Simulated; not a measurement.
# AlAs (F-43m): spin-orbit coupling beyond the local functionals

Aim: the spin-orbit change of the gap of AlAs (F-43m).

Method: density functionals with and without spin-orbit coupling, plane waves, PAW.

**The experiments to reproduce.**

- Gap 3.018 eV: lowest direct gap at Gamma; earlier measurement quoted from literature, technique not stated; 300 K; bulk crystal (pure AlAs, literature value used as model input) (quoted in “Simultaneous Measurement of Mid-Infrared Refractive Indices in Thin-Film Heterostructures: Methodology and Results for GaAs/AlGaAs”, 2023, arxiv:2301.08293).

This is a report of a sequence of runs, with most program output left out.

### Step 1. The starting structure

Symmetry: F-43m, No. 216, cubic system. The conventional cell has a = 5.661 Å, b = 5.661 Å, c = 5.661 Å, α = 90.00°, β = 90.00°, γ = 90.00°. Nearest to Al lie 4 As at 2.45 Å. Nearest to As lie 4 Al at 2.45 Å. Farther neighbours are not listed.

The cell and positions come from the Crystallography Open Database and are kept as given unless a step says otherwise.

### Step 2. HSE06, 4×4×4 mesh

This step: DFT, HSE06, plane waves, PAW; PAW set soft_1.

input.yaml reads:

```yaml
crystal:
  lattice:
    - [0.0, 2.8304, 2.8304]
    - [2.8304, 0.0, 2.8304]
    - [2.8304, 2.8304, 0.0]
  atoms:
    - { symbol: Al, position: [0.0, 0.0, 0.0] }
    - { symbol: As, position: [0.25, 0.25, 0.25] }
kpoints:
  mp_grid: { grid: [4, 4, 4] }
  band_path:
    path:
      - [0.0, 0.0, 0.0]
      - [-0.5, -0.5, 0.0]
      - [-0.375, -0.375, 0.25]
      - [-0.375, 0.0, 0.375]
      - [0.0, 0.0, 0.5]
      - [-0.5, -0.25, 0.25]
    npoints: 1
hamiltonian:
  xc: hse06
  pseudopotentials: { kind: paw, paw: { folder: soft_1 } }
scf:
  occupations: { method: fixed }
  n_extra_bands: 4
output:
  eigenvalues: true
  write_density: true
  write_potential: true
  elf: true
  volumetric_format: npy
```

On the command line:

```bash
dft run input.yaml --threads 3 --pin off --max-ram 92160MiB --backend cuda --events-out ev --progress --plain --runs-dir out --devices 1 --max-vram 13GiB
```

Wall time 16 s (1 × NVIDIA H100 80GB HBM3 (shared by 6 runs) with 3 threads of AMD EPYC 7R13 (Zen 3), shared host); peak memory 1 GiB; 14 s of CPU time.

Numbers from this step:

* gap: 2.091 eV
* valence top at: Γ
* conduction bottom at: X
* least direct gap: 2.990 eV
* exact-exchange fraction: 0.25

The gap is indirect, with the least direct gap 0.90 eV higher.

### Step 3. HSE06+SOC, 4×4×4 mesh

The many-body steps leave out spin-orbit coupling, so its effect is taken from a two-component run, with twice the bands.

This step: DFT, HSE06 with spin-orbit coupling, plane waves, PAW; PAW set soft_1.

Edit input.yaml of step 2 so:

```diff
@@ -21,6 +21,9 @@
   xc: hse06
-  pseudopotentials: { kind: paw, paw: { folder: soft_1 } }
+  pseudopotentials: { kind: paw_fr, paw: { folder: soft_1 } }
 scf:
   occupations: { method: fixed }
-  n_extra_bands: 4
+  n_extra_bands: 8
+magnetization:
+  noncollinear: true
+  spin_orbit: true
 output:
```

The job ended after 20 s (1 × NVIDIA H100 80GB HBM3 (shared by 6 runs) with 3 threads; peak memory 1.3 GiB).

Numbers from this step:

| Property | Result |
| --- | --- |
| gap | 1.986 eV |
| valence top at | Γ |
| conduction bottom at | X |
| least direct gap | 2.886 eV |
| exact-exchange fraction | 0.25 |

The gap stands −0.10 eV against HSE06.

### Step 4. Together

Times are wall times on 1 × NVIDIA H100 80GB HBM3 (shared by 6 runs) with 3 threads of AMD EPYC 7R13 (Zen 3), shared host, good to a factor of about two.

| level | gap (eV) | with coupling (eV) | change (eV) | time | with coupling |
| --- | --- | --- | --- | --- | --- |
| HSE06 | 2.09 | 1.99 | −0.10 | 16 s | 20 s |

### Step 5. Results

- HSE06: 2.09 eV
- HSE06+SOC: 1.99 eV

Spin-orbit coupling changes the gap by −0.10 eV and the least direct gap by −0.10 eV. Against experiment, by HSE06+SOC: the direct gap of 2.89 eV lies −0.13 eV from the measured 3.018 eV (direct, 300 K, quoted 2023). An exciton line or allowed optical edge lies below the quasiparticle gap by the binding energy; a forbidden edge can push the onset above it. The lattice is static and excitons are left out.

[Paths, hosts, dates, memory and timing lines, banners, echoed tables and standing remarks are left out of the program output.]

[Logs are printed without paths, hosts, clocks, repeated set-up lines and the standing remarks that a program may print on its own settings, such as how far it seeks lower states.]

[Runs of the session that timed out or met a known fault of the program may be left out.]

[Cells called generated may have been cut or substituted from an entry of the Crystallography Open Database or the Materials Project.]

[Hosts, paths, dates, database ids (printed as entryN), source tags and the programs' standing remarks are cut or masked in the printed files.]
